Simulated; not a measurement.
# The valence band of LiPF6 as photoemission sees it

Aim: the valence spectrum of LiPF6 from He I to hard X-rays, and which orbitals make each feature.

Calculated with an electronic-structure code; DFT, PBEsol, plane-wave PAW, default files, scalar-relativistic, in the first sound run; inputs show where later runs differ.

### 1. Set-up

Symmetry: R-3, No. 148, trigonal system. The conventional cell has a = 4.803 Å, b = 4.803 Å, c = 12.461 Å, α = 90.00°, β = 90.00°, γ = 120.00°. P has 6 F at 1.62 Å nearest. Nearest to F lie 1 P at 1.62 Å and 1 Li at 1.99 Å. Nearest to Li lie 6 F at 1.99 Å. Farther neighbours and most contacts between anions are not listed.

### 2. The base run

The base run gives the projected DOS, from which the spectra are built. The DOS is taken on a denser mesh than the density.

File input.yaml:

```yaml
crystal:
  lattice:
    - [2.4012630203, 1.3863698512, 4.1537747338]
    - [-2.4012630203, 1.3863698512, 4.1537747338]
    - [0.0, -2.7727397023, 4.1537747338]
  atoms:
    - { symbol: P, position: [0.0, 0.0, 0.0] }
    - { symbol: F, position: [0.32608429, 0.1169386, 0.7813682] }
    - { symbol: F, position: [0.7813682, 0.32608429, 0.1169386] }
    - { symbol: F, position: [0.1169386, 0.7813682, 0.32608429] }
    - { symbol: F, position: [0.2186318, 0.67391571, 0.8830614] }
    - { symbol: F, position: [0.8830614, 0.2186318, 0.67391571] }
    - { symbol: F, position: [0.67391571, 0.8830614, 0.2186318] }
    - { symbol: Li, position: [0.5, 0.5, 0.5] }
kpoints:
  mp_grid: { grid: [6, 6, 6] }
  band_path:
    path:
      - [[0.0, 0.0, 0.0], [-0.5, -0.5, -0.5], [-0.240931, -0.759069, -0.5]]
      - [[0.240931, -0.5, -0.240931], [0.0, -0.5, 0.0], [0.0, 0.0, 0.0], [0.370466, -0.370466, 0.0]]
      - [[0.0, -0.629534, -0.370466], [0.0, -0.5, -0.5], [0.0, 0.0, 0.0]]
    npoints: 12
scf:
  occupations: { method: fermi_dirac, width: 0.02 }
  n_extra_bands: 20
hamiltonian:
  xc: pbesol
  pseudopotentials: { kind: paw }
output:
  forces: true
  stress: true
  dos:
    projected: true
    de: 0.05
    e_range: [-28, 12]
    nscf_kmesh: { grid: [10, 10, 10] }
  fatbands: true
  write_density: true
  write_potential: true
  elf: true
  volumetric_format: npy
```

The run is started by

```bash
> dft run input.yaml --threads 2 --pin off --max-ram 4096MiB --backend cpu --events-out ev --progress --plain --runs-dir out
```

Numbers of over 12 decimals in the logs are rounded to 6 here.

The program printed:

```text
scf.n_extra_bands = 20 over 25 filled bands (N_el = 50.0): the run solves 45 bands
Engine: dft, aarch64-unknown-linux-gnu
Pseudopotentials: kind: paw
Pseudopotential: P, paw, valence charge 5, recommended cutoff 420 eV (normal), P.paw
Pseudopotential: F, paw, valence charge 7, recommended cutoff 420 eV (normal), F.paw
Pseudopotential: Li, paw, valence charge 3, recommended cutoff 420 eV (normal), Li.paw
Functional definition: PBEsol
  exchange = pbesol_x
  correlation = pbesol_c
Crystal: 8 atoms, lattice volume = 82.968 Å³
Basis set: ecut = 420 eV, 1627 PW (Γ), exchange–correlation on 72×72×72 points (8 copies of the dense FFT grid, shifted against one another)
Bands: 45, of which v1, the nominal top of the filled ones, is band 25 counted from 1 (24 counted from 0)
Symmetry: 6 space group operations
Space group: R-3 (ITA 148), of the structure as read, at distance tolerance 4.4e-5 Å
k-points: 40 of 216
Non-local potential: P, projectors of the file, l = 0: 2, l = 1: 2, l = 2: 2
Non-local potential: F, projectors of the file, l = 0: 2, l = 1: 2, l = 2: 1
Non-local potential: Li, projectors of the file, l = 0: 3, l = 1: 2, l = 2: 1
PAW form: soft (Blöchl's): semilocal exchange-correlation on the pseudo side does not see the compensation charge
PAW frozen core: P, regenerated for the run's functional, and the local potential with it (the file was generated under x = pbe(κ = 0.804, μ = 0.219515), c = pbe(β = 0.066725))
PAW frozen core: F, regenerated for the run's functional, and the local potential with it (the file was generated under x = pbe(κ = 0.804, μ = 0.219515), c = pbe(β = 0.066725))
PAW one-centre angular grid: P, 110 points (default); XC on 64 Gauss nodes
PAW one-centre angular grid: F, 110 points (default); XC on 64 Gauss nodes
PAW one-centre angular grid: Li, 110 points (default); XC on 64 Gauss nodes
Initial density: superposition of atomic densities (neutral atoms: chi_scale 0, normalization atom), corrected by the library's trained network
Initial wavefunctions: pseudopotential atomic-orbital guess
Functional: x = pbesol(κ = 0.804, μ = 0.123457), c = pbesol(β = 0.046)
SCF iter   1: F=—  HF=-5751.223276 eV  |F-HF|=—  |Δ(HF+E_count)|=         —  Δρ=1.46e-2  dr2=9.90e-2  ethr=1.77e-3  ⟨swp⟩=8.0  Hψ=10889  notcnv=0  defer=54
preconditioner: auto → none  [insulator: Δε(μ)=8.145 eV  Ē_g=24.540 eV  σ=0.020 eV  W_gap=1.00  n_scr=14 (ndim 8)  ℏωp=28.2 eV  f_vac=0.131  D(μ)=0.00/eV (n_scr^D=0)  ε∞_Penn≈2.3]
SCF iter   2: F=—  HF=-5751.194215 eV  |F-HF|=—  |Δ(HF+E_count)|=   2.91e-2  Δρ=4.23e-3  dr2=7.88e-3  ethr=1.98e-4  ⟨swp⟩=3.3  Hψ=3390  notcnv=0  defer=541
SCF iter   3: F=—  HF=-5751.191596 eV  |F-HF|=—  |Δ(HF+E_count)|=   2.62e-3  Δρ=8.26e-4  dr2=2.27e-4  ethr=1.58e-5  ⟨swp⟩=2.4  Hψ=2240  notcnv=0  defer=541
SCF iter   4: F=—  HF=-5751.191677 eV  |F-HF|=—  |Δ(HF+E_count)|=   8.11e-5  Δρ=2.38e-4  dr2=1.68e-5  ethr=4.54e-7  ⟨swp⟩=2.0  Hψ=2321  notcnv=0  defer=541
SCF iter   5: F=—  HF=-5751.191682 eV  |F-HF|=—  |Δ(HF+E_count)|=   4.89e-6  Δρ=3.65e-5  dr2=3.25e-7  ethr=3.37e-8  ⟨swp⟩=2.1  Hψ=2104  notcnv=0  defer=541
SCF iter   6: F=-5751.191682 eV  HF=-5751.191682 eV  |F-HF|=2.60e-9  |Δ(HF+E_count)|=   4.46e-7  Δρ=3.19e-6  dr2=7.70e-9  ethr=2.00e-10  ⟨swp⟩=15.3  Hψ=13983  notcnv=0
SCF 1 converged in 6 iterations: F = -5751.191682 eV  dr2 = 7.70e-9
  greatest PAW one-centre occupation: 1.000 electrons in one spin orbital (limit 2), on the Li atom at site 7 (counted from 0), in its partial waves of l = 0
NSCF: frozen V_eff on 87 k-points
NSCF: frozen V_eff on 172 k-points
SCF converged after 6 iterations
Free energy (F): -5751.191682 eV
Harris-Foulkes:  -5751.191682 eV  (|F-HF|=2.60e-9)
Internal energy: -5751.191682 eV  (E = F + TS)
E sigma→0 (E₀):  -5751.191682 eV
Fermi energy:    4.679377 eV
--- Per-component energies (eV) ---
  E_band       = -407.370450
  E_kinetic    = 1347.574800
  E_local      = -4033.363015  (includes V_loc(G=0)·N_el)
  E_nonlocal   = 438.201086
  E_hartree    = 1471.586918
  E_xc         = -546.041025
  E_vxc        = -686.556872  (∫ρ·V_xc dr)
  E_paw        = -1737.159753  (= ΣΔE_a)
  E_vpaw       = -416.409330  (= ΣTr[D̂ρ^β])
  E_aug_tail   = 0.012596  (compensation charges beyond the density's cutoff)
  E_ewald      = -2692.304042
  E_core_change = 0.300752  (= ΣΔE_core)
  E_smearing   = -0.000000  (= −TS)
  E_closure    = -0.000000  (closes the sum)
  Σ components = -5751.191682   (vs F -5751.191682, Δ=0.00e0)
--- Forces (eV/Å), atoms counted from 1 ---
  atom   1  P      0.00000000     0.00000000     0.00000000
  atom   2  F      0.06616137     0.07909344     0.06043808
  atom   3  F     -0.10157762     0.01775071     0.06043808
  atom   4  F      0.03541624    -0.09684415     0.06043808
  atom   5  F      0.10157762    -0.01775071    -0.06043808
  atom   6  F     -0.03541624     0.09684415    -0.06043808
  atom   7  F     -0.06616137    -0.07909344    -0.06043808
  atom   8  Li     0.00000000    -0.00000000     0.00000000
  max |Σ_I F_I| component: 2.78e-17 eV/Å
--- Stress (GPa, compression-positive) ---
        2.988228      -0.000001      -0.000000
        0.000001       2.988228       0.000000
       -0.000000       0.000000       3.290172
  P = ⅓ Tr σ = 3.0889 GPa (30.889 kbar)
--- Band table (eV; the first three rows and the last of 40) ---
  k-point 0: bands = [... 21 lower, -0.1320, 0.1704, 0.5027, 0.5027, 8.7693, 12.6324, 13.3677, 13.7417, ... 16 higher]
  k-point 1: bands = [... 21 lower, -0.1630, 0.2396, 0.4914, 0.5059, 9.0638, 12.4758, 13.6425, 13.7469, ... 16 higher]
  k-point 2: bands = [... 21 lower, -0.1794, 0.3275, 0.4424, 0.4879, 9.6408, 12.4939, 13.6055, 14.3471, ... 16 higher]
  k-point 39: bands = [... 21 lower, -0.1756, 0.1652, 0.4052, 0.4052, 9.9847, 12.4379, 13.4905, 15.1791, ... 16 higher]
```

It took 25 s on 2 threads of Arm Neoverse V1, shared host; peak memory 0.57 GiB.

Reading the cycles: dr2 is the Hartree energy of the density residual (eV), the measure of convergence; HF is the Harris–Foulkes estimate of the energy, which meets the free energy F at convergence.

This step gave:

```
free energy                                    : -5751.1917 eV
Fermi energy                                   : 4.679 eV
symmetry operations                            : 6
pressure                                       : 3.089 GPa
gap on the k-mesh                              : 8.263 eV
zero of energy                                 : valence-band maximum
share of occupied states in no projected shell : 0.0087 of the occupied states in the window
gap on the path                                : 8.263 eV
least direct gap on the path                   : 8.267 eV
valence top on path                            : 5.00e-4 eV
```

The electronic bands at the labelled points (eV, zero at the valence-band maximum; v1 is the highest filled band, c1 the lowest empty one):

```
     point     v4     v3     v2     v1
         Γ  -0.64  -0.34   0.00   0.00
   halfway  -0.67  -0.33  -0.04  -0.04
         T  -0.68  -0.34  -0.10  -0.10
   halfway  -0.79  -0.23  -0.11  -0.10
        H2  -0.98  -0.15  -0.10  -0.07
jump to H0  -0.98  -0.15  -0.10  -0.07
   halfway  -0.78  -0.12  -0.09  -0.06
         L  -0.69  -0.16  -0.10  -0.03
   halfway  -0.68  -0.22  -0.03  -0.01
         Γ  -0.64  -0.34   0.00   0.00
   halfway  -0.75  -0.17  -0.04  -0.01
        S0  -0.74  -0.14  -0.11  -0.05
jump to S2  -0.74  -0.14  -0.11  -0.05
   halfway  -0.73  -0.18  -0.15  -0.02
         F  -0.72  -0.20  -0.17  -0.01
   halfway  -0.74  -0.22  -0.06  -0.01
         Γ  -0.64  -0.34   0.00   0.00
```

Of the projections kept (P s, P p, F s, F p, not projected), the largest for each band there; the rest of the weight can lie on other orbitals:

```
point        v4        v3        v2        v1
    Γ  F p 0.99  F p 0.99  F p 1.00  F p 1.00
    T  F p 1.00  F p 0.99  F p 1.00  F p 1.00
   H2  F p 0.99  F p 1.00  F p 1.00  F p 1.00
   H0  F p 0.99  F p 1.00  F p 1.00  F p 1.00
    L  F p 0.99  F p 1.00  F p 1.00  F p 1.00
    Γ  F p 0.99  F p 0.99  F p 1.00  F p 1.00
```

The DOS has structure finer than the step of the table below, so its rows give means over 1 eV, whole bins alone (the curve runs from -23.8 to 16.1 eV). Peaks (eV: height): total -21.4: 28.5, -20.5: 29.6, -0.8: 20.0, -0.1: 29.5; F 2p -5.4: 11.6, -2.9: 12.4, -0.8: 19.8, -0.1: 29.4; F 2s -23.5: 8.84, -21.4: 23.1, -20.5: 29.0; P 3p -21.4: 4.65, -5.4: 1.98, 13.1: 2.11, 13.6: 1.72; Li 2p* 13.0: 2.60, 14.3: 2.62, 14.7: 3.46, 15.6: 2.54.

* holds the states left over by the projection beside any projected weight of its own. The DOS by E, zero at the valence-band maximum; means over each step; values in states/eV/cell:

```
E (eV)   total     F 2p     F 2s     P 3p   Li 2p*     P 3s    Li 2s
   -23    1.30   0.0835    0.920   6.0e-4        0    0.261   0.0288
   -22   0.393  0.00587    0.309   0.0649        0   1.2e-4   0.0112
   -21    6.94   0.0955     5.87    0.901        0  0.00104   0.0441
   -20    2.67   0.0164     2.62   6.6e-4        0   1.2e-4   0.0133
   -19       0        0        0        0        0        0        0
   -18       0        0        0        0        0        0        0
   -17       0        0        0        0        0        0        0
   -16       0        0        0        0        0        0        0
   -15       0        0        0        0        0        0        0
   -14       0        0        0        0        0        0        0
   -13       0        0        0        0        0        0        0
   -12       0        0        0        0        0        0        0
   -11       0        0        0        0        0        0        0
   -10       0        0        0        0        0        0        0
    -9   0.181    0.109   0.0276   1.5e-5  0.00130   0.0362  0.00714
    -8    1.82     1.10    0.355   2.4e-4   0.0240    0.324   0.0189
    -7       0        0        0        0        0        0        0
    -6    2.02     1.55    0.141    0.270   0.0248   8.9e-5   0.0350
    -5    3.98     3.06    0.315    0.524   0.0611   3.9e-4   0.0192
    -4    1.81     1.75  0.00507  0.00462   0.0403   4.2e-4  0.00785
    -3    8.12     7.85   0.0416   0.0163    0.196  0.00169   0.0190
    -2    2.13     2.06   0.0149   0.0160   0.0138   4.5e-4   0.0240
    -1    9.94     9.85   0.0143   0.0139   0.0485  0.00117   0.0123
     0    6.00     5.99  0.00204   6.6e-4   0.0102   4.5e-4  0.00108
     1       0        0        0        0        0        0        0
     2       0        0        0        0        0        0        0
     3       0        0        0        0        0        0        0
     4       0        0        0        0        0        0        0
     5       0        0        0        0        0        0        0
     6       0        0        0        0        0        0        0
     7       0        0        0        0        0        0        0
     8  0.0291  0.00418  0.00575   4.2e-5   4.7e-4  0.00825   0.0104
     9   0.875    0.207    0.101  0.00460   0.0392    0.384    0.140
    10    1.10    0.326   0.0742  0.00590   0.0604    0.597   0.0320
    11       0        0        0        0        0        0        0
    12    1.55    0.175    0.134    0.355    0.262    0.106    0.521
    13    2.95    0.326    0.202     1.21     1.04   0.0161    0.161
    14    3.32    0.401    0.167     1.16     1.44   0.0123    0.142
    15    2.79    0.226   0.0608    0.438     1.83  0.00627    0.227
```

Sums over each group's atoms; a table of it gives point samples, which can step over narrow peaks. Table of DOS of the group by E, zero at the valence-band maximum; values in states/eV:

```
E (eV)  F2: F 2p  F2: F 2s  P1: P 3p  P1: P 3s  Li8: Li 2s
   -10         0         0         0         0           0
    -8     0.614     0.213    1.5e-4     0.180     0.00360
    -6         0         0         0         0           0
    -4         0         0         0         0           0
    -2     0.328   0.00265   0.00440    5.6e-5     0.00209
     0      11.0   0.00292   0.00113    4.8e-4     0.00157
     2         0         0         0         0           0
     4         0         0         0         0           0
     6         0         0         0         0           0
     8         0         0         0         0           0
    10     0.197    0.0397   0.00240     0.352      0.0112
    12     0.287     0.177     0.374     0.247       0.837
    14     0.346     0.136     1.000    0.0115      0.0760
    16     0.149    0.0311     0.282   0.00763       0.215
```

Simulated valence spectra by photon energy, shown to 13 eV, since a deeper line would dwarf them at some energies; the 100 % can be that line's tail at the edge; this run's widths, added to any smearing of the DOS itself: Gaussian 0.3 eV, Lorentzian 0.2 eV plus 0.03 an eV of depth. The intensity by binding energy, zero at the valence-band maximum; values in % of the maximum within 13 eV:

```
binding energy (eV)  60 eV  250 eV  1486.7 eV  8047.8 eV
                 -1   2.84    2.91       2.60       1.07
                  0   85.1    85.1       65.3       15.5
                  1   98.8    99.0       77.0       19.5
                  2   20.3    20.6       17.5       6.10
                  3   62.7    63.4       52.3       16.7
                  4   12.7    13.1       12.4       5.60
                  5   19.7    23.8       37.3       30.2
                  6   11.6    14.1       22.2       18.2
                  7   2.16    2.85       6.15       6.80
                  8   8.75    13.8       43.8       59.8
                  9   2.61    4.06       12.5       16.9
                 10  0.665    1.07       3.25       4.10
                 11  0.393   0.707       2.33       2.88
                 12  0.293   0.616       2.27       2.81
```

Maxima picked by a test of local sharpness, so broad peaks and shoulders can be missing; peaks within 0.45 eV of a curve's cut are left out. Valence peaks, by row:

```
photon energy (eV)  binding energy (eV)  height (% of the maximum within 13 eV)  main shell  its share (%)
                60                21.31                                   15.17        F 2s          88.93
                60                20.56                                    12.7        F 2s          95.04
                60                8.315                                   14.33        F 2p          85.65
                60                5.415                                   52.06        F 2p          94.18
                60                3.365                                    63.8        F 2p          99.69
                60                2.865                                   64.71        F 2p          99.68
                60                1.015                                   98.98        F 2p           99.9
                60               0.1149                                     100        F 2p          99.96
               250                21.31                                    82.2        F 2s          95.33
               250                20.56                                   71.27        F 2s          98.33
               250                8.315                                   22.71        F 2p          53.94
               250                5.415                                   63.24        F 2p           77.4
               250                3.365                                   64.44        F 2p          98.54
               250                2.865                                   65.46        F 2p          98.38
               250                1.015                                   99.21        F 2p          99.51
               250               0.1149                                     100        F 2p           99.8
              1487                21.31                                   422.1        F 2s          98.16
              1487                20.51                                   372.9        F 2s          99.42
              1487                8.265                                   72.72        F 2s          59.13
              1487                5.415                                     100        F 2s          53.94
              1487                3.365                                   52.73        F 2p          91.36
              1487                2.865                                   54.19        F 2p          90.16
              1487                1.015                                   77.25        F 2p          96.95
              1487               0.1149                                   76.74        F 2p          98.67
              8048                21.31                                   533.9        F 2s          99.22
              8048                20.51                                   475.6        F 2s           99.7
              8048                8.315                                     100        F 2s          54.78
              8048                5.415                                   81.05        F 2s          85.11
              8048                2.865                                   17.58        F 2p           61.7
              8048                1.065                                   19.67        F 2p          84.01
              8048               0.1149                                   18.13        F 2p          92.69
```

[end of part 1 of 4]

[Logs are printed without paths, hosts, clocks, repeated set-up lines and the standing remarks that a program may print on its own settings, such as how far it seeks lower states.]

[Hosts, paths, dates, database ids (printed as entryN), source tags and the programs' standing remarks are cut or masked in the printed files.]

[Maps of the electrostatic potential energy from the program leave out the sawtooth potential of an applied field or a dipole correction, so their vacuum need not be flat; work functions include it.]

[Peak lists hold at most the 14 tallest peaks of each spectrum; further lines can be left out.]
